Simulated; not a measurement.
## NiO: which magnetic order is lowest

Does NiO prefer parallel or opposed moments?

Calculated with an electronic-structure code; PBE with U = 6 eV on Ni d; plane-wave spin-polarised DFT, collinear, PAW, self-consistent single point; PAW set soft_1.

### Step 1. Set-up

It takes space group Fm-3m (No. 225, cubic). Conventional cell: a = 4.172 Å, b = 4.172 Å, c = 4.172 Å, α = 90.00°, β = 90.00°, γ = 90.00°. Ni has 6 O at 2.09 Å nearest. Nearest to O lie 6 Ni at 2.09 Å. Farther neighbours and most contacts between anions are not listed.

Coordinates:

```cif
data_structure
_symmetry_space_group_name_H-M 'P 1'
_symmetry_Int_Tables_number 1
_cell_length_a 2.9499
_cell_length_b 2.9499
_cell_length_c 2.9499
_cell_angle_alpha 60.000
_cell_angle_beta 60.000
_cell_angle_gamma 60.000
_cell_volume 18.15
loop_
_atom_site_label
_atom_site_type_symbol
_atom_site_fract_x
_atom_site_fract_y
_atom_site_fract_z
_atom_site_occupancy
Ni1 Ni 0.00000 0.00000 0.00000 1
O2 O 0.50000 0.50000 0.50000 1
```

### Step 2. Order 1, typed as ferro +

The first start has every moment pointing the same way.

File input.yaml:

```yaml
crystal:
  lattice:
    - [0.0, 2.0859016414, 2.0859016414]
    - [2.0859016414, 0.0, 2.0859016414]
    - [2.0859016414, 2.0859016414, 0.0]
  atoms:
    - { symbol: Ni, position: [0.0, 0.0, 0.0], spin: 2.0 }
    - { symbol: O, position: [0.5, 0.5, 0.5] }
magnetization:
  spin_polarized: true
kpoints:
  mp_grid: { grid: [10, 10, 10] }
hamiltonian:
  xc: pbe
  hubbard:
    sites: [{ species: Ni, l: d, u_eff: 6.0 }]
    projectors: ortho-atomic
  pseudopotentials: { kind: paw, paw: { folder: soft_1 } }
scf:
  occupations: { method: fermi_dirac, width: 0.05 }
checkpoint:
  write: ground.run
  compress: false
  write_wavefunctions: false
  write_every: 100000
```

Command:

```console
$ dft run input.yaml --threads 4 --pin off --max-ram 8192MiB --backend cpu --events-out ev --progress --plain --runs-dir out
```

Numbers of over 12 decimals in the logs are rounded to 6 here.

Output:

```text
Engine: dft, x86_64-unknown-linux-gnu
Pseudopotentials: kind: paw
Pseudopotential: Ni, paw, valence charge 18, recommended cutoff 420 eV (normal), soft_1/Ni.paw
Pseudopotential: O, paw, valence charge 6, recommended cutoff 420 eV (normal), soft_1/O.paw
Functional definition: PBE
  parameter kappa = 0.804
  parameter beta = 0.066725
  exchange = pbe_x(kappa = kappa, mu = beta*pi^2/3)
  correlation = pbe_c(beta = beta)
Crystal: 2 atoms, lattice volume = 18.151 Å³
Basis set: ecut = 420 eV, 339 PW (Γ)
Bands: 17, of which v1, the nominal top of the filled ones, is band 12 counted from 1 (11 counted from 0)
Symmetry: 48 space group operations
Space group: Fm-3m (ITA 225), of the structure as read, at distance tolerance 2.6e-5 Å
Magnetic group: BNS 225.116 (UNI 1618), of the structure as read, at distance tolerance 2.6e-5 Å
k-points: 47 of 1000
Non-local potential: Ni, projectors of the file, l = 0: 3, l = 1: 2, l = 2: 3, l = 3: 1
Non-local potential: O, projectors of the file, l = 0: 2, l = 1: 2, l = 2: 1
PAW form: soft (Blöchl's): semilocal exchange-correlation on the pseudo side does not see the compensation charge
PAW one-centre angular grid: Ni, 590 points (default); XC on 64 Gauss nodes
PAW one-centre angular grid: O, 110 points (default); XC on 64 Gauss nodes
Initial density: superposition of atomic densities (chi_scale 0.1, normalization cell, long waves kept (reshape's long-wave potential 0.00 eV rms))
Starting moments: Σ|m| = 2 μB on 1 of 2 sites
Initial wavefunctions: pseudopotential atomic-orbital guess
Functional: x = pbe(κ = 0.804, μ = 0.219515), c = pbe(β = 0.066725)
SCF iter   1: F=—  HF=-6405.824789 eV  |F-HF|=—  |Δ(HF+E_count)|=         —  Δρ=4.07e-1 (↑1.07e-1 ↓4.07e-1)  dr2=3.23e1  dr2_m=5.11e0  M=0.567 μB ∫|m|=0.568 μB  β_m=0.30  ethr=3.10e-3  ⟨swp⟩=4.0  Hψ=6595  notcnv=0
preconditioner: auto → none  [metal: Δε(μ)=0.024 eV  Ē_g=16.557 eV  σ=0.050 eV  W_gap=0.12  n_scr=8 (ndim 8)  ℏωp=34.9 eV  f_vac=0.000  D(μ)=1.49/eV (n_scr^D=14)  sad-step TF]
SCF iter   2: F=—  HF=-6402.497039 eV  |F-HF|=—  |Δ(HF+E_count)|=    3.33e0  Δρ=6.77e-2 (↑5.77e-2 ↓6.77e-2)  dr2=5.88e-1  dr2_m=1.87e-1  M=1.647 μB ∫|m|=1.648 μB  β_m=1.00  ethr=3.10e-3  ⟨swp⟩=3.3  Hψ=4447  notcnv=0  defer=20
SCF iter   3: F=—  HF=-6403.059215 eV  |F-HF|=—  |Δ(HF+E_count)|=   5.62e-1  Δρ=5.69e-2 (↑3.66e-2 ↓5.69e-2)  dr2=3.53e-1  dr2_m=1.29e-1  M=1.902 μB ∫|m|=1.912 μB  β_m=1.00  ethr=2.45e-3  ⟨swp⟩=3.0  Hψ=3807  notcnv=0  defer=22
SCF iter   4: F=—  HF=-6403.665173 eV  |F-HF|=—  |Δ(HF+E_count)|=   6.06e-1  Δρ=1.52e-2 (↑1.42e-2 ↓1.52e-2)  dr2=5.24e-2  dr2_m=5.67e-3  M=1.961 μB ∫|m|=1.970 μB  β_m=1.00  ethr=1.47e-3  ⟨swp⟩=2.7  Hψ=3968  notcnv=0  defer=29
SCF iter   5: F=—  HF=-6404.037712 eV  |F-HF|=—  |Δ(HF+E_count)|=   3.73e-1  Δρ=2.72e-2 (↑6.74e-3 ↓2.72e-2)  dr2=1.03e-1  dr2_m=2.59e-2  M=2.000 μB ∫|m|=2.012 μB  β_m=1.00  ethr=2.18e-4  ⟨swp⟩=3.3  Hψ=3438  notcnv=0  defer=34
SCF iter   6: F=—  HF=-6404.292872 eV  |F-HF|=—  |Δ(HF+E_count)|=   2.55e-1  Δρ=1.27e-2 (↑5.12e-3 ↓1.27e-2)  dr2=4.30e-2  dr2_m=2.49e-3  M=2.000 μB ∫|m|=2.012 μB  β_m=1.00  ethr=2.18e-4  ⟨swp⟩=2.5  Hψ=2628  notcnv=0  defer=34
SCF iter   7: F=—  HF=-6404.437671 eV  |F-HF|=—  |Δ(HF+E_count)|=   1.45e-1  Δρ=6.39e-3 (↑2.11e-3 ↓6.39e-3)  dr2=1.16e-2  dr2_m=8.00e-4  M=2.000 μB ∫|m|=2.011 μB  β_m=0.30  ethr=1.79e-4  ⟨swp⟩=2.2  Hψ=2697  notcnv=0  defer=47
Mixer restart at iter 7: flushing history
spin-set hold released at iteration 7 (site moments contracting): the magnetisation degrees of freedom join the quasi-Newton model from the next iteration; the mixer history was flushed
SCF iter   8: F=—  HF=-6404.522581 eV  |F-HF|=—  |Δ(HF+E_count)|=   8.49e-2  Δρ=3.39e-3 (↑2.90e-3 ↓3.39e-3)  dr2=9.10e-4  dr2_m=1.30e-3  M=2.000 μB ∫|m|=2.011 μB  β_m=0.65  ethr=4.85e-5  ⟨swp⟩=2.2  Hψ=2857  notcnv=0  defer=49
SCF iter   9: F=—  HF=-6404.647880 eV  |F-HF|=—  |Δ(HF+E_count)|=   1.25e-1  Δρ=1.91e-2 (↑7.03e-3 ↓1.91e-2)  dr2=8.85e-2  dr2_m=6.42e-3  M=2.000 μB ∫|m|=2.011 μB  β_m=0.65  ethr=3.79e-6  ⟨swp⟩=2.6  Hψ=3529  notcnv=0  defer=52
SCF iter  10: F=—  HF=-6404.630132 eV  |F-HF|=—  |Δ(HF+E_count)|=   1.77e-2  Δρ=2.86e-3 (↑2.42e-3 ↓2.86e-3)  dr2=2.05e-4  dr2_m=1.09e-3  M=2.000 μB ∫|m|=2.010 μB  β_m=0.82  ethr=3.79e-6  ⟨swp⟩=2.9  Hψ=3735  notcnv=0  defer=53
SCF iter  11: F=—  HF=-6404.630710 eV  |F-HF|=—  |Δ(HF+E_count)|=   5.78e-4  Δρ=1.23e-3 (↑9.80e-4 ↓1.23e-3)  dr2=4.75e-4  dr2_m=1.31e-5  M=2.000 μB ∫|m|=2.009 μB  β_m=0.63  ethr=8.54e-7  ⟨swp⟩=2.0  Hψ=3502  notcnv=0  defer=53
SCF iter  12: F=—  HF=-6404.630531 eV  |F-HF|=—  |Δ(HF+E_count)|=   1.79e-4  Δρ=2.14e-4 (↑2.14e-4 ↓1.58e-4)  dr2=1.88e-6  dr2_m=5.45e-6  M=2.000 μB ∫|m|=2.009 μB  β_m=0.77  ethr=8.54e-7  ⟨swp⟩=2.0  Hψ=2745  notcnv=0  defer=53
SCF iter  13: F=—  HF=-6404.630533 eV  |F-HF|=—  |Δ(HF+E_count)|=   2.50e-6  Δρ=7.31e-5 (↑7.31e-5 ↓7.30e-5)  dr2=2.98e-8  dr2_m=8.79e-7  M=2.000 μB ∫|m|=2.009 μB  β_m=0.89  ethr=4.17e-10  ⟨swp⟩=1.5  Hψ=4618  notcnv=0
iter 14 met the thresholds in force, and the SCF goes on: an eigenvalue changes by 0.18 meV, over its tolerance of 0.06 meV (output.eigenvalues, Limitations)
SCF iter  14: F=-6404.630534 eV  HF=-6404.630534 eV  |F-HF|=3.49e-10  |Δ(HF+E_count)|=   5.72e-7  Δρ=6.22e-6 (↑6.22e-6 ↓4.62e-6)  dr2=1.83e-9  dr2_m=4.21e-9  M=2.000 μB ∫|m|=2.009 μB  β_m=0.94  ethr=1.24e-10  ⟨swp⟩=3.0  Hψ=3806  notcnv=0
SCF iter  15: F=-6404.630534 eV  HF=-6404.630534 eV  |F-HF|=2.91e-11  |Δ(HF+E_count)|=   1.36e-9  Δρ=5.91e-7 (↑2.57e-7 ↓5.91e-7)  dr2=6.83e-11  dr2_m=1.57e-11  M=2.000 μB ∫|m|=2.009 μB  ethr=7.64e-12  ⟨swp⟩=1.1  Hψ=4475  notcnv=0
SCF 1 converged in 15 iterations: F = -6404.630534 eV  dr2 = 6.83e-11
  greatest PAW one-centre occupation: 1.001 electrons in one spin orbital (limit 2), on the Ni atom at site 0 (counted from 0), in its partial waves of l = 1
Symmetry: 8 space group operations
k-points: 144 of 1000
Initial density: read from a saved state, or passed on in memory by an earlier SCF of this step, an earlier step, the calling program or the single point that the run made first
Starting moments: Σ|m| = 2 μB on 1 of 2 sites; this step starts from the density that it was given
Initial wavefunctions: those read from a saved state, or passed on in memory by an earlier step or the calling program
iter 1 solved again at ethr=1.00e-12 eV; its pass at ethr=4.17e-6 eV (dr2=6.88e-11 eV) is discarded
SCF iter   1: F=—  HF=-6404.630534 eV  |F-HF|=—  |Δ(HF+E_count)|=         —  Δρ=5.92e-7 (↑2.59e-7 ↓5.92e-7)  dr2=6.88e-11  dr2_m=1.57e-11  M=2.000 μB ∫|m|=2.009 μB  ethr=1.00e-12  ⟨swp⟩=1.0  Hψ=28508  notcnv=0
preconditioner: auto → none  [insulator: Δε(μ)=1.952 eV  Ē_g=16.477 eV  σ=0.050 eV  W_gap=1.00  n_scr=8 (ndim 8)  ℏωp=34.9 eV  f_vac=0.000  D(μ)=0.00/eV (n_scr^D=0)  ε∞_Penn≈5.5]
an SCF along what the orbitals of the run's state read of its open shells (or to have them read: on a GPU, or by another smearing), with 40 of the crystal's symmetry operations given up (144 k-points in place of 47), reached no lower state that the run goes on to. This is no proof of a minimum
SCF converged after 15 iterations
an eigenvalue changed by more than its tolerance at an iteration that met the thresholds in force, so the SCF went on 1 time: the last check found none over its tolerance
Magnetization: 2.0000 μB (13.0000 up, 11.0000 down)
Absolute magnetization: 2.0040 μB (∫|ρ↑−ρ↓|, with the PAW one-centre terms)
Spin contamination: 0.0015 ħ² per cell (⟨S²⟩ above its minimum at these occupations)
Per-site moments (μB) at R_I (Å): [(1.715525, 0.860434), (0.209208, 0.860434)]
Free energy (F): -6404.630534 eV
Harris-Foulkes:  -6404.630534 eV  (|F-HF|=2.91e-11)
Internal energy: -6404.630534 eV  (E = F + TS)
E sigma→0 (E₀):  -6404.630534 eV
Fermi energy:    14.763752 eV
--- Per-component energies (eV) ---
  E_band       = -358.803179
  E_kinetic    = 499.498600
  E_local      = -3276.770172  (includes V_loc(G=0)·N_el)
  E_nonlocal   = -59.355890
  E_hartree    = 1687.274209
  E_xc         = -182.162300
  E_vxc        = -233.938293  (∫ρ·V_xc dr)
  E_hubbard    = 0.821572  (on-site DFT+U / exact-exchange correction)
  E_vhub       = -23.221395  (the Hubbard potential's part of the band-sum identity)
  E_paw        = -1819.139481  (= ΣΔE_a)
  E_vpaw       = -639.566738  (= ΣTr[D̂ρ^β])
  E_aug_tail   = 0.001839  (compensation charges beyond the density's cutoff)
  E_ewald      = -3254.798910
  E_smearing   = -0.000000  (= −TS)
  E_closure    = 0.000000  (closes the sum)
  Σ components = -6404.630534   (vs F -6404.630534, Δ=0.00e0)
Occupation matrices written to <dir>
```

It took 1.9 s on 4 threads of Intel Xeon 6975P-C (Granite Rapids), shared host; peak memory 0.46 GiB.

Site moment by atom:

```tsv
atom	site moment (μB)
Ni1	1.72
O2	0.21
```

The run ends ferromagnetic, with moments up to 1.72 μB.

### Step 3. Start 2: antiferro q=(0,1/2,1/2) +−

Wavevectors q are in fractions of the reciprocal vectors of the first cell as typed.

Opposed moments come next; the k mesh has the same density, so that energies compare.

To compare like with like, the orbital state of the lowest run so far is carried over.

This order needs a doubled cell of 4 atoms.

File input.yaml:

```yaml
crystal:
  lattice:
    - [0.0, 2.0859016414, 2.0859016414]
    - [4.1718032828, 0.0, 4.1718032828]
    - [4.1718032828, 2.0859016414, 2.0859016414]
  atoms:
    - { symbol: Ni, position: [0.0, 0.0, 0.0], spin: 2.0 }
    - { symbol: Ni, position: [0.0, 0.5, 0.0], spin: -2.0 }
    - { symbol: O, position: [0.5, 0.0, 0.5] }
    - { symbol: O, position: [0.5, 0.5, 0.5] }
magnetization:
  spin_polarized: true
kpoints:
  mp_grid: { grid: [10, 5, 10] }
hamiltonian:
  xc: pbe
  hubbard:
    occupation_matrices:
      a0_more:
        matrix:
          - [0.9979, 0.0, 0.0, 0.0, 0.0]
          - [0.0, 0.998, 0.0, 0.0, 0.0]
          - [0.0, 0.0, 0.998, 0.0, 0.0]
          - [0.0, 0.0, 0.0, 0.9979, 0.0]
          - [0.0, 0.0, 0.0, 0.0, 0.998]
      a0_less:
        matrix:
          - [0.1521, 0.0, 0.0, 0.0, 0.0]
          - [0.0, 0.9973, 0.0, 0.0, 0.0]
          - [0.0, 0.0, 0.9973, 0.0, 0.0]
          - [0.0, 0.0, 0.0, 0.1521, 0.0]
          - [0.0, 0.0, 0.0, 0.0, 0.9973]
    sites:
      - { site: 0, l: d, u_eff: 6.0, starting_ns: [{ spin: up, occupation_matrix: a0_more }, { spin: down, occupation_matrix: a0_less }] }
      - { site: 1, l: d, u_eff: 6.0, starting_ns: [{ spin: up, occupation_matrix: a0_less }, { spin: down, occupation_matrix: a0_more }] }
    projectors: ortho-atomic
  pseudopotentials: { kind: paw, paw: { folder: soft_1 } }
scf:
  occupations: { method: fermi_dirac, width: 0.05 }
  lower_state_search: "off"
checkpoint:
  write: ground.run
  compress: false
  write_wavefunctions: false
  write_every: 100000
output:
  write_density: true
  write_potential: true
  elf: true
  volumetric_format: npy
```

Output:

```text
basis.fft_grid_basis auto: the FFT boxes are laid along the combinations [[1, 0, 0], [-1, 1, 0], [0, -1, 1]] of the cell's own vectors, 2.950, 5.109 and 2.950 Å long. The dense box has 20×36×20 points. Along the cell's own vectors, as sized, it would have 20×40×36, 2.00 times as many. basis.fft_grid_basis: typed keeps the cell's own vectors: state it where this run's energies or levels are differenced outside the eng [...]
[...]
Crystal: 4 atoms, lattice volume = 36.303 Å³
Basis set: ecut = 420 eV, 681 PW (Γ), FFT grids on a1, −a1+a2, −a2+a3
Bands: 32, of which v1, the nominal top of the filled ones, is band 24 counted from 1 (23 counted from 0)
Symmetry: 16 space group operations
[...]
k-points: 63 of 500
[...]
Starting moments: Σ|m| = 4 μB on 2 of 4 sites
Starting magnetic order: antiferromagnet; a translation exchanges its spin sublattices: spin-degenerate at every k-point
[...]
SCF iter   1: F=—  HF=-12810.699939 eV  |F-HF|=—  |Δ(HF+E_count)|=         —  Δρ=1.82e-1 (↑1.82e-1 ↓1.82e-1)  dr2=2.62e1  dr2_m=2.78e0  M=0.000 μB ∫|m|=2.297 μB  β_m=0.30  ethr=3.10e-3  ⟨swp⟩=4.8  Hψ=7075  notcnv=0  defer=16
[...]
spin=Collinear: Kerker preconditioning applied to the charge; magnetization (m = ρ↑ − ρ↓) channel mixes plain (no charge-response kernel on spin).
SCF iter   2: F=—  HF=-12808.331364 eV  |F-HF|=—  |Δ(HF+E_count)|=    2.37e0  Δρ=6.25e-2 (↑6.25e-2 ↓6.25e-2)  dr2=9.30e-1  dr2_m=6.29e-1  M=0.000 μB ∫|m|=3.775 μB  β_m=1.00  ethr=3.10e-3  ⟨swp⟩=3.7  Hψ=4788  notcnv=0  defer=128
[...]
SCF iter  11: F=-12809.239845 eV  HF=-12809.239845 eV  |F-HF|=5.22e-10  |Δ(HF+E_count)|=   3.28e-7  Δρ=2.93e-6 (↑2.93e-6 ↓2.93e-6)  dr2=1.73e-9  dr2_m=2.39e-9  M=0.000 μB ∫|m|=3.806 μB  ethr=2.08e-10  ⟨swp⟩=6.9  Hψ=8327  notcnv=0
SCF 1 converged in 11 iterations: F = -12809.239845 eV  dr2 = 1.73e-9
[...]
SCF converged after 11 iterations
Magnetization: 0.0000 μB (24.0000 up, 24.0000 down)
Absolute magnetization: 3.8078 μB (∫|ρ↑−ρ↓|, with the PAW one-centre terms)
[...]
Per-site moments (μB) at R_I (Å): [(1.722800, 0.860434), (-1.722800, 0.860434), (-0.070938, 0.860434), (0.070938, 0.860434)]
Free energy (F): -12809.239845 eV
[...]
Internal energy: -12809.239845 eV  (E = F + TS)
E sigma→0 (E₀):  -12809.239845 eV
Fermi energy:    14.900659 eV
[...]
--- Specified on-site occupations, and those of the state reported ---
  electrons in the specified blocks: 16.5718 specified, 16.5634 found
  site 0 (l=d) ↓: largest change of an orbital's occupation 0.0041; electrons 3.2961 specified, 3.2899 found; spectral distance 0.0049
  site 1 (l=d) ↑: largest change of an orbital's occupation 0.0041; electrons 3.2961 specified, 3.2899 found; spectral distance 0.0049
[...]
--- Band table (eV; the first three rows and the last of 126) ---
  k-point 0 ↑: bands = [... 20 lower, 10.6558, 12.0799, 12.0892, 12.0892, 15.9292, 16.1310, 16.1605, 20.5862, ... 4 higher]
  k-point 1 ↑: bands = [... 20 lower, 10.9131, 11.5376, 12.1231, 12.1493, 16.1362, 16.3108, 16.8850, 20.9963, ... 4 higher]
  k-point 2 ↑: bands = [... 20 lower, 10.9274, 11.1541, 12.4079, 12.4585, 16.6522, 16.7119, 18.2878, 21.8640, ... 4 higher]
  k-point 62 ↓: bands = [... 20 lower, 10.3587, 10.8145, 10.8145, 11.6014, 16.4380, 16.9087, 22.4718, 23.0344, ... 4 higher]
Occupation matrices written to <dir>
```

The job ended after 0.95 s (4 threads; peak memory 0.46 GiB).

Site moment by atom:

```tsv
atom	site moment (μB)
Ni1	1.72
Ni2	-1.72
O3	-0.07
O4	0.07
```

The run ends antiferromagnetic, with moments up to 1.72 μB, 5.31 meV an atom above the first run in free energy.

### Step 4. Run 3 (antiferro q=(0,0,1/2) +−)

A self-consistent run from these starting moments shows which magnetic state they lead to.

To compare like with like, the orbital state of the lowest run so far is carried over.

The cell is doubled to 4 atoms to hold this order.

This run holds the same structure in another cell (b 5.900 → 2.950 Å, c 5.109 → 5.900 Å, α 30.0 → 60.0°, β 54.7 → 60.0°).

input.yaml, the sections that differ from step 3:

```yaml
crystal:
  lattice:
    - [0.0, 2.0859016414, 2.0859016414]
    - [2.0859016414, 0.0, 2.0859016414]
    - [4.1718032828, 4.1718032828, 0.0]
  atoms:
    - { symbol: Ni, position: [0.0, 0.0, 0.0], spin: 2.0 }
    - { symbol: Ni, position: [0.0, 0.0, 0.5], spin: -2.0 }
    - { symbol: O, position: [0.5, 0.5, 0.25] }
    - { symbol: O, position: [0.5, 0.5, 0.75] }
kpoints:
  mp_grid: { grid: [10, 10, 5] }
# magnetization, hamiltonian, scf, checkpoint: as in step 3
# output: removed
```

Output:

```text
[...]
Crystal: 4 atoms, lattice volume = 36.303 Å³
Basis set: ecut = 420 eV, 683 PW (Γ)
Bands: 32, of which v1, the nominal top of the filled ones, is band 24 counted from 1 (23 counted from 0)
Symmetry: 12 space group operations
[...]
k-points: 58 of 500
[...]
Starting moments: Σ|m| = 4 μB on 2 of 4 sites
[...]
Free energy (F): -12809.478561 eV
[...]
Internal energy: -12809.478561 eV  (E = F + TS)
E sigma→0 (E₀):  -12809.478561 eV
Fermi energy:    14.585195 eV
[...]
--- Specified on-site occupations, and those of the state reported ---
  electrons in the specified blocks: 16.5718 specified, 16.6555 found
[...]
Occupation matrices written to <dir>
[key lines of the parts left out:]
SCF converged after 13 iterations
Magnetization: 0.0000 μB (24.0000 up, 24.0000 down)
```

Run time: 0.82 s. Hardware: 4 threads; peak memory 0.43 GiB.

Site moment by atom:

```tsv
atom	site moment (μB)
Ni1	1.65
Ni2	-1.65
O3	0.00
O4	0.00
```

The run ends antiferromagnetic, with moments up to 1.65 μB, 54.4 meV an atom below the first run in free energy.

(Part 1 of 2 ends here.)

[Logs and program files are shortened in this print: banners, set-up blocks, solver, clock and traceback lines can be left out without a mark of their own.]

[Logs are printed without paths, hosts, clocks, repeated set-up lines and the standing remarks that a program may print on its own settings, such as how far it seeks lower states.]

[Hosts, paths, dates, database ids (printed as entryN), source tags and the programs' standing remarks are cut or masked in the printed files.]

[Where a cell is said to come from a database of computed structures, the database is the Materials Project.]
